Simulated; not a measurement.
**How many bands does the GW gap of BiTeI (P3m1) need?**

Wanted: a G0W0 gap for BiTeI (P3m1) that is converged in bands and cutoff, or an estimate of the limit.

Main program and level: unnamed code; G0W0 on LDA, plane waves, PAW; PAW set soft_1.

## Step 1: The starting structure

It takes space group P3m1 (No. 156, trigonal). Conventional cell: a = 4.339 Å, b = 4.339 Å, c = 6.854 Å, α = 90.00°, β = 90.00°, γ = 120.00°. Bi has 3 Te at 3.02 Å and 3 I at 3.25 Å nearest. Nearest to Te lie 3 Bi at 3.02 Å. I has 3 Bi at 3.25 Å nearest. Farther neighbours and most contacts between anions are not listed.

Geometry: measured lattice cell, ions relaxed with LDA; the structure entry is the Materials Project's. The runs that relaxed it are not among those shown. Spin-orbit coupling is left out unless a step names it.

## Step 2: 117 empty bands, screening to 60 eV

Now the one-shot GW correction: screening in the RPA, then the self-energy of the levels asked for. This step takes PAW set soft_1 files.

File input.yaml:

```yaml
crystal:
  lattice:
    - [4.3391, 0.0, 0.0]
    - [-2.16955, 3.757771, 0.0]
    - [0.0, 0.0, 6.854]
  atoms:
    - { symbol: Bi, position: [0.0, 0.0, 0.921036962] }
    - { symbol: Te, position: [0.6666666667, 0.3333333333, 0.6749445751] }
    - { symbol: I, position: [0.3333333333, 0.6666666667, 0.2233184529] }
kpoints:
  mp_grid: { grid: [6, 6, 2] }
hamiltonian:
  xc: lda
  pseudopotentials: { kind: paw, paw: { folder: soft_1 }, xc_functional: pbe }
scf:
  occupations: { method: fixed }
gw:
  n_empty_bands: 117
  ecut_chi: 60
  qp_bands: [v2, c2]
  qp_kpoints: band_edges
  screening: { model: contour_deformation }
```

Run with:

```sh
$ dft run input.yaml --threads 3 --pin off --max-ram 92160MiB --backend cuda --events-out ev --progress --plain --runs-dir out --devices 1 --max-vram 13GiB
```

Numbers of over 12 decimals in the logs are rounded to 6 here.

Output:

```text
GPUs: using 1 of 1 available (devices: 1).
Engine: dft, x86_64-unknown-linux-gnu
Pseudopotentials: kind: paw
Pseudopotential: Bi, paw, valence charge 15, recommended cutoff 420 eV (normal), soft_1/Bi.paw
Pseudopotential: Te, paw, valence charge 16, recommended cutoff 420 eV (normal), soft_1/Te.paw
Pseudopotential: I, paw, valence charge 17, recommended cutoff 420 eV (normal), soft_1/I.paw
Functional definition: SPW92
  exchange = slater_x
  correlation = pw_c
device memory: the entry about to start is reckoned to put 0.9 GiB on a device that reports 47.2 GiB free (of which the cap on the GPU budget leaves the run 13.0 GiB)
GPU FFT provider: cuFFT
GPU libraries: cuBLAS 13.8.2, cuFFT 12.4.0, cuSOLVER 12.3.4
Crystal: 3 atoms, lattice volume = 111.757 Å³
Basis set: ecut = 420 eV, 2213 PW (Γ)
Bands: 29, of which v1, the nominal top of the filled ones, is band 24 counted from 1 (23 counted from 0)
Symmetry: 6 space group operations
Space group: P3m1 (ITA 156), of the structure as read, at distance tolerance 4.8e-5 Å
k-points: 14 of 72 (time reversal used)
Non-local potential: Bi, projectors of the file, l = 0: 2, l = 1: 2, l = 2: 2, l = 3: 1
Non-local potential: Te, projectors of the file, l = 0: 2, l = 1: 2, l = 2: 2, l = 3: 1
Non-local potential: I, projectors of the file, l = 0: 2, l = 1: 2, l = 2: 2, l = 3: 1
PAW form: soft (Blöchl's): semilocal exchange-correlation on the pseudo side does not see the compensation charge
PAW frozen core: Bi, regenerated for the run's functional, and the local potential with it (the file was generated under x = pbe(κ = 0.804, μ = 0.219515), c = pbe(β = 0.066725))
PAW frozen core: Te, regenerated for the run's functional, and the local potential with it (the file was generated under x = pbe(κ = 0.804, μ = 0.219515), c = pbe(β = 0.066725))
PAW frozen core: I, regenerated for the run's functional, and the local potential with it (the file was generated under x = pbe(κ = 0.804, μ = 0.219515), c = pbe(β = 0.066725))
PAW one-centre angular grid: Bi, 590 points (default); XC on 64 Gauss nodes
PAW one-centre angular grid: Te, 590 points (default); XC on 64 Gauss nodes
PAW one-centre angular grid: I, 590 points (default); XC on 64 Gauss nodes
Initial density: superposition of atomic densities (chi_scale 0.1, normalization cell, long waves kept (reshape's long-wave potential 0.16 eV rms))
Initial wavefunctions: pseudopotential atomic-orbital guess
GPU buffer pool allocated for 43200 grid points (all kernels)
GPU transforms: local potential and band sums: pruned to the plane-wave sphere, on 30×30×45
Functional: x = slater, c = lda
SCF iter   1: F=—  HF=-26274.070321 eV  |F-HF|=—  |Δ(HF+E_count)|=         —  Δρ=4.55e-2  dr2=1.19e1  ethr=3.10e-3  ⟨swp⟩=5.0  Hψ=1507  notcnv=0  defer=33
preconditioner: auto → Resta (q_TF=auto, 2.370 Å⁻¹)  ε∞=3.8  [insulator: Δε(μ)=1.020 eV  Ē_g=8.847 eV  n_scr=22 (ndim 8)  ℏωp=14.9 eV  f_vac=0.036  ε∞_Penn≈3.8]
SCF iter   2: F=—  HF=-26272.022107 eV  |F-HF|=—  |Δ(HF+E_count)|=    2.05e0  Δρ=1.10e-2  dr2=1.20e-1  ethr=3.10e-3  ⟨swp⟩=4.4  Hψ=963  notcnv=0  defer=35
SCF iter   3: F=—  HF=-26272.026231 eV  |F-HF|=—  |Δ(HF+E_count)|=   4.12e-3  Δρ=6.34e-3  dr2=3.84e-2  ethr=2.49e-4  ⟨swp⟩=2.3  Hψ=738  notcnv=0  defer=38
SCF iter   4: F=—  HF=-26272.032413 eV  |F-HF|=—  |Δ(HF+E_count)|=   6.18e-3  Δρ=7.62e-4  dr2=7.70e-4  ethr=8.00e-5  ⟨swp⟩=2.2  Hψ=553  notcnv=0  defer=40
SCF iter   5: F=—  HF=-26272.032395 eV  |F-HF|=—  |Δ(HF+E_count)|=   1.83e-5  Δρ=2.13e-4  dr2=1.14e-4  ethr=1.61e-6  ⟨swp⟩=2.3  Hψ=687  notcnv=0  defer=40
SCF iter   6: F=—  HF=-26272.032418 eV  |F-HF|=—  |Δ(HF+E_count)|=   2.36e-5  Δρ=8.33e-5  dr2=2.76e-5  ethr=2.37e-7  ⟨swp⟩=2.1  Hψ=513  notcnv=0  defer=39
SCF iter   7: F=—  HF=-26272.032415 eV  |F-HF|=—  |Δ(HF+E_count)|=   3.28e-6  Δρ=2.42e-5  dr2=1.42e-6  ethr=5.76e-8  ⟨swp⟩=2.0  Hψ=466  notcnv=0  defer=36
SCF iter   8: F=-26272.032416 eV  HF=-26272.032416 eV  |F-HF|=1.61e-8  |Δ(HF+E_count)|=   4.22e-7  Δρ=6.87e-6  dr2=7.71e-8  ethr=2.08e-10  ⟨swp⟩=13.4  Hψ=2306  notcnv=0
SCF 1 converged in 8 iterations: F = -26272.032416 eV  dr2 = 7.71e-8
  greatest PAW one-centre occupation: 0.999 electrons in one spin orbital (limit 2), on the I atom at site 2 (counted from 0), in its partial waves of l = 2
device memory: the entry about to start is reckoned to put 1.0 GiB on a device that reports 46.7 GiB free (of which the cap on the GPU budget leaves the run 13.0 GiB)
NSCF: frozen V_eff on 14 k-points, pencils in batches of 32, up to order 116
the band table was solved once the SCF had ended and its energy, with any forces and stress, was formed, with the checks that follow a solve (2097 applications of the Hamiltonian). They found nothing against the state; the energy, forces and stress were not computed again (output.eigenvalues in the input reference)
device memory: the entry about to start is reckoned to put 4.1 GiB on a device that reports 46.8 GiB free (of which the cap on the GPU budget leaves the run 13.0 GiB)
NSCF: frozen V_eff on 14 k-points
G₀W₀ screening: q 1/14
[... further progress lines ...]
SCF converged after 8 iterations
Free energy (F): -26272.032416 eV
Harris-Foulkes:  -26272.032416 eV  (|F-HF|=1.61e-8)
Internal energy: -26272.032416 eV  (E = F + TS)
E sigma→0 (E₀):  -26272.032416 eV
Fermi energy:    7.036900 eV
--- Per-component energies (eV) ---
  E_band       = -782.123205
  E_kinetic    = 586.126837
  E_local      = -5366.566278  (includes V_loc(G=0)·N_el)
  E_nonlocal   = 605.261892
  E_hartree    = 2381.348343
  E_xc         = -381.082415
  E_vxc        = -346.279277  (∫ρ·V_xc dr)
  E_paw        = -19495.480939  (= ΣΔE_a)
  E_vpaw       = -1023.356887  (= ΣTr[D̂ρ^β])
  E_aug_tail   = -0.002174  (compensation charges beyond the density's cutoff)
  E_ewald      = -4603.092693
  E_core_change = 1.455012  (= ΣΔE_core)
  E_smearing   = -0.000000  (= −TS)
  E_closure    = 0.000000  (closes the sum)
  Σ components = -26272.032416   (vs F -26272.032416, Δ=0.00e0)
--- Band table (eV; the first three rows and the last of 14) ---
  k-point 0: bands = [... 20 lower, 5.7107, 6.1986, 6.1986, 6.2768, 8.6019, 9.1446, 9.1446, 12.9342, ... 1 higher]
  k-point 1: bands = [... 20 lower, 5.6066, 6.4222, 6.4222, 7.0369, 8.1500, 8.8585, 8.8585, 12.4898, ... 1 higher]
  k-point 2: bands = [... 20 lower, 5.1611, 6.3202, 6.3578, 6.8144, 8.6730, 9.3528, 9.3669, 12.4868, ... 1 higher]
  k-point 13: bands = [... 20 lower, 3.3696, 6.0458, 6.2733, 6.6020, 8.9993, 9.4981, 9.9593, 13.6489, ... 1 higher]
--- G₀W₀: contour deformation, 7 samples at zero and on the imaginary axis and 1 off it, 72 q-points, 117 empty bands' worth ---
  eigenvalues of the whole cell's RPA ε∞ on this k-mesh (on a slab, of 1 + 4πα/V) = 9.5686, 13.9931, 13.9931; static W/v taken at q = 0 is 0.087101
  bands read: the sum over 141 bands ends inside a degenerate multiplet in 1 slot, whose members it reads at an even weight; the widest, k=0: bands 141 to 142 (counted from 1) at 1/2 each
  gw.qp_kpoints: band_edges: 10 of 14 stored k-points solved, in 1 pass; an edge of the gap read off the rows below is read off those points alone
    valence top: of the k-points left out ik 8 came nearest to being solved in a further pass, in band 24 (counted from 1, as in the quasiparticle table): it holds the edge there only if its correction is more favourable than any solved in that band by at least 0.525 eV; those differ by 0.231 eV
    conduction bottom: of the k-points left out ik 8 came nearest to being solved in a further pass, in band 25 (counted from 1, as in the quasiparticle table): it holds the edge there only if its correction is more favourable than any solved in that band by at least 1.171 eV; those differ by 0.103 eV
    ik  band        ε_KS         Σx   Σc(E_QP)       V_xc       Z   E_QP_lin       E_QP  E_QP is
     0    23      6.1986   -15.9976     1.5905   -14.4373  0.7412     6.2287     6.2287  root
     0    24      6.2768   -15.4070     1.4045   -14.1244  0.7396     6.3983     6.3987  root
     0    25      8.6019    -9.8110    -3.0015   -13.4107  0.7668     9.2067     9.2001  root
     0    26      9.1446   -10.3296    -3.0780   -14.0489  0.7565     9.7952     9.7858  root
     1    23      6.4222   -16.2686     1.5570   -14.7430  0.7452     6.4535     6.4536  root
     1    24      7.0369   -15.1195     0.6783   -14.6499  0.7574     7.2450     7.2456  root
     1    25      8.1500   -10.0289    -2.8349   -13.4855  0.7757     8.7778     8.7717  root
     1    26      8.8585   -10.0693    -2.9286   -13.6141  0.7627     9.4819     9.4746  root
     2    23      6.3578   -16.5916     1.7448   -14.8637  0.7412     6.3746     6.3746  root
     2    24      6.8144   -16.0681     1.3177   -14.8692  0.7483     6.9329     6.9332  root
     2    25      8.6730    -9.6378    -3.0540   -13.3108  0.7686     9.2992     9.2920  root
     2    26      9.3528   -10.1500    -3.2679   -14.0948  0.7567    10.0410    10.0296  root
     3    23      6.1622   -16.2886     1.7855   -14.4971  0.7377     6.1562     6.1562  root
     3    24      6.6768   -15.2144     1.0395   -14.3159  0.7507     6.8174     6.8178  root
     3    25      8.9658   -10.4327    -3.0287   -14.1175  0.7645     9.6307     9.6218  root
     3    26      9.4016   -10.4636    -3.1251   -14.2494  0.7545    10.0729    10.0623  root
     4    23      6.2865   -16.6765     1.8357   -14.8324  0.7395     6.2781     6.2781  root
     4    24      6.6150   -15.9757     1.4004   -14.6601  0.7460     6.6997     6.6999  root
     4    25      8.7175    -9.4144    -3.1376   -13.1692  0.7690     9.3420     9.3347  root
     4    26      9.5865    -9.9469    -3.2660   -13.8663  0.7535    10.2507    10.2398  root
     6    23      6.2141   -16.6607     1.8755   -14.7643  0.7382     6.1931     6.1931  root
     6    24      6.5681   -15.9776     1.4377   -14.6080  0.7455     6.6361     6.6363  root
     6    25      8.6148    -9.1090    -3.1395   -12.8481  0.7714     9.2210     9.2144  root
     6    26      9.6078    -9.7537    -3.2656   -13.6599  0.7548    10.2589    10.2484  root
[...]
11    23      5.9488   -16.2050     1.9411   -14.2404  0.7310     5.9253     5.9253  root
    11    24      6.3970   -16.1294     1.5545   -14.6346  0.7429     6.4567     6.4568  root
    11    25      9.3055    -9.3265    -3.2483   -13.1841  0.7616     9.9229     9.9147  root
    11    26      9.7466    -9.3833    -3.4676   -13.4971  0.7539    10.4044    10.3928  root
    13    23      6.2733   -16.3692     1.8513   -14.5103  0.7359     6.2656     6.2656  root
    13    24      6.6020   -16.3530     1.4828   -14.9575  0.7467     6.6891     6.6893  root
    13    25      8.9993    -8.9079    -3.1973   -12.6878  0.7660     9.5885     9.5818  root
    13    26      9.4981    -9.1231    -3.4282   -13.1968  0.7602    10.1537    10.1435  root
```

Wall time 13 s (1 × NVIDIA H100 80GB HBM3 (shared by 6 runs) with 3 threads of AMD EPYC 7R13 (Zen 3), shared host); peak memory 1.2 GiB; 14 s of CPU time.

In the SCF lines HF is the Harris–Foulkes energy and dr2 the Hartree energy of the density residual, in eV; the loop may stop once dr2 is under the threshold and the program's other checks hold. Hψ counts applications of the Hamiltonian.

Numbers from this step:

| Property | Result |
| --- | --- |
| bands summed | 141 |
| RPA ε∞ on this mesh (eigenvalues) | 9.569, 13.99, 13.99 |
| plane waves in the screening matrix | 111 |
| q-points in the mesh | 72 |
| G0W0 gap on the mesh | 1.526 eV |
| k of the valence top | 0, 0, -0.5 |
| k of the conduction bottom | 0, 0, -0.5 |
| starting gap on the mesh | 1.113 eV |
| Z at the valence top | 0.7574 |
| Z at the conduction bottom | 0.7757 |
| least direct G0W0 gap on the computed points | 1.526 eV |

The gap on the mesh goes from 1.11 eV to 1.53 eV, a correction of +0.41 eV. Between the two edge states, bare exchange in place of the xc potential would open the gap by 3.93 eV, and correlation takes back 3.51 eV.

## Step 3: 333 empty bands, screening to 120 eV

Bands and screening cutoff are moved together, since each hides the error of the other.

input.yaml, as its differences from that of step 2:

```diff
@@ -17,4 +17,4 @@
 gw:
-  n_empty_bands: 117
-  ecut_chi: 60
+  n_empty_bands: 333
+  ecut_chi: 120
   qp_bands: [v2, c2]
```

Output:

```text
GPUs: using 1 of 1 available (devices: 1).
[...]
GPU FFT provider: cuFFT
GPU libraries: cuBLAS 13.8.2, cuFFT 12.4.0, cuSOLVER 12.3.4
Crystal: 3 atoms, lattice volume = 111.757 Å³
Basis set: ecut = 420 eV, 2213 PW (Γ)
Bands: 29, of which v1, the nominal top of the filled ones, is band 24 counted from 1 (23 counted from 0)
Symmetry: 6 space group operations
[...]
k-points: 14 of 72 (time reversal used)
[...]
GPU buffer pool allocated for 43200 grid points (all kernels)
[...]
SCF iter   1: F=—  HF=-26274.070321 eV  |F-HF|=—  |Δ(HF+E_count)|=         —  Δρ=4.55e-2  dr2=1.19e1  ethr=3.10e-3  ⟨swp⟩=5.0  Hψ=1507  notcnv=0  defer=33
[...]
SCF iter   8: F=-26272.032416 eV  HF=-26272.032416 eV  |F-HF|=1.61e-8  |Δ(HF+E_count)|=   4.22e-7  Δρ=6.87e-6  dr2=7.71e-8  ethr=2.08e-10  ⟨swp⟩=13.4  Hψ=2306  notcnv=0
SCF 1 converged in 8 iterations: F = -26272.032416 eV  dr2 = 7.71e-8
[...]
NSCF: frozen V_eff on 14 k-points, pencils in batches of 32, up to order 116
[...]
NSCF: frozen V_eff on 14 k-points
G₀W₀ screening: q 1/14
[... further progress lines ...]
SCF converged after 8 iterations
Free energy (F): -26272.032416 eV
[...]
Internal energy: -26272.032416 eV  (E = F + TS)
E sigma→0 (E₀):  -26272.032416 eV
Fermi energy:    7.036900 eV
[...]
--- Band table (eV; the first three rows and the last of 14) ---
  k-point 0: bands = [... 20 lower, 5.7107, 6.1986, 6.1986, 6.2768, 8.6019, 9.1446, 9.1446, 12.9342, ... 1 higher]
  k-point 1: bands = [... 20 lower, 5.6066, 6.4222, 6.4222, 7.0369, 8.1500, 8.8585, 8.8585, 12.4898, ... 1 higher]
  k-point 2: bands = [... 20 lower, 5.1611, 6.3202, 6.3578, 6.8144, 8.6730, 9.3528, 9.3669, 12.4868, ... 1 higher]
  k-point 13: bands = [... 20 lower, 3.3696, 6.0458, 6.2733, 6.6020, 8.9993, 9.4981, 9.9593, 13.6489, ... 1 higher]
[...]
0    23      6.1986   -15.9976     1.2537   -14.4373  0.7384     5.8898     5.8919  root
     0    24      6.2768   -15.4070     1.0783   -14.1244  0.7372     6.0715     6.0725  root
     0    25      8.6019    -9.8110    -3.3109   -13.4107  0.7645     8.8920     8.8907  root
     0    26      9.1446   -10.3296    -3.4052   -14.0489  0.7541     9.4607     9.4587  root
     1    23      6.4222   -16.2686     1.2065   -14.7430  0.7422     6.1009     6.1031  root
     1    24      7.0369   -15.1195     0.3236   -14.6499  0.7545     6.8906     6.8909  root
     1    25      8.1500   -10.0289    -3.1474   -13.4855  0.7737     8.4606     8.4592  root
     1    26      8.8585   -10.0693    -3.2400   -13.6141  0.7605     9.1648     9.1633  root
[...]
13    23      6.2733   -16.3692     1.5134   -14.5103  0.7329     5.9248     5.9278  root
    13    24      6.6020   -16.3530     1.1219   -14.9575  0.7436     6.3268     6.3283  root
    13    25      8.9993    -8.9079    -3.4777   -12.6878  0.7639     9.3031     9.3014  root
    13    26      9.4981    -9.1231    -3.7273   -13.1968  0.7581     9.8471     9.8444  root
```

It took 30 s on 1 × NVIDIA H100 80GB HBM3 (shared by 6 runs) with 3 threads; peak memory 1.5 GiB; 38 s of CPU time.

This step gave:

```yaml
bands_summed: 357
rpa_eps_infinity_on_this_mesh_eigenvalues: 9.559, 13.93, 13.93
plane_waves_in_the_screening_matrix: 313
q_points_in_the_mesh: 72
g0w0_gap_on_the_mesh: 1.568 eV
k_of_the_valence_top: 0, 0, -0.5
k_of_the_conduction_bottom: 0, 0, -0.5
starting_gap_on_the_mesh: 1.113 eV
z_at_the_valence_top: 0.7545
z_at_the_conduction_bottom: 0.7737
least_direct_g0w0_gap_on_the_computed_points: 1.568 eV
```

Against the run with 6×6×2 mesh, 117 empty bands, screening to 60 eV, PAW set soft_1 files, the gap moves by +0.04 eV.

## Step 4: 717 empty bands, screening to 200 eV

input.yaml, as its differences from that of step 3:

```diff
@@ -17,4 +17,4 @@
 gw:
-  n_empty_bands: 333
-  ecut_chi: 120
+  n_empty_bands: 717
+  ecut_chi: 200.0
   qp_bands: [v2, c2]
```

Output:

```text
GPUs: using 1 of 1 available (devices: 1).
[...]
GPU FFT provider: cuFFT
GPU libraries: cuBLAS 13.8.2, cuFFT 12.4.0, cuSOLVER 12.3.4
Crystal: 3 atoms, lattice volume = 111.757 Å³
Basis set: ecut = 420 eV, 2213 PW (Γ)
Bands: 29, of which v1, the nominal top of the filled ones, is band 24 counted from 1 (23 counted from 0)
Symmetry: 6 space group operations
[...]
k-points: 14 of 72 (time reversal used)
[...]
1    26      8.8585   -10.0693    -3.3513   -13.6141  0.7601     9.0526     9.0520  root
[...]
13    23      6.2733   -16.3692     1.3812   -14.5103  0.7325     5.7895     5.7956  root
    13    24      6.6020   -16.3530     0.9599   -14.9575  0.7431     6.1622     6.1664  root
    13    25      8.9993    -8.9079    -3.5866   -12.6878  0.7635     9.1931     9.1925  root
    13    26      9.4981    -9.1231    -3.8411   -13.1968  0.7577     9.7318     9.7306  root
[key lines of the parts left out:]
SCF converged after 8 iterations
Free energy (F): -26272.032416 eV
Fermi energy:    7.036900 eV
```

Run time: 72 s. Hardware: 1 × NVIDIA H100 80GB HBM3 (shared by 6 runs) with 3 threads; peak memory 2.6 GiB; 2 min of CPU time.

Numbers from this step:

```yaml
bands_summed: 741
rpa_eps_infinity_on_this_mesh_eigenvalues: 9.555, 13.93, 13.93
plane_waves_in_the_screening_matrix: 711
g0w0_gap_on_the_mesh: 1.600 eV
k_of_the_valence_top: 0, 0, -0.5
k_of_the_conduction_bottom: 0, 0, -0.5
starting_gap_on_the_mesh: 1.113 eV
least_direct_g0w0_gap_on_the_computed_points: 1.600 eV
```

Against the run with 6×6×2 mesh, 333 empty bands, screening to 120 eV, PAW set soft_1 files, the gap moves by +0.03 eV.

[end of part 1 of 2]

[Paths, hosts, dates, memory and timing lines, banners, echoed tables and standing remarks are left out of the program output.]

[Logs are printed without paths, hosts, clocks, repeated set-up lines and the standing remarks that a program may print on its own settings, such as how far it seeks lower states.]

[Runs of the session that timed out or met a known fault of the program may be left out.]

[Cells called generated may have been cut or substituted from an entry of the Crystallography Open Database or the Materials Project.]

[Hosts, paths, dates, database ids (printed as entryN), source tags and the programs' standing remarks are cut or masked in the printed files.]
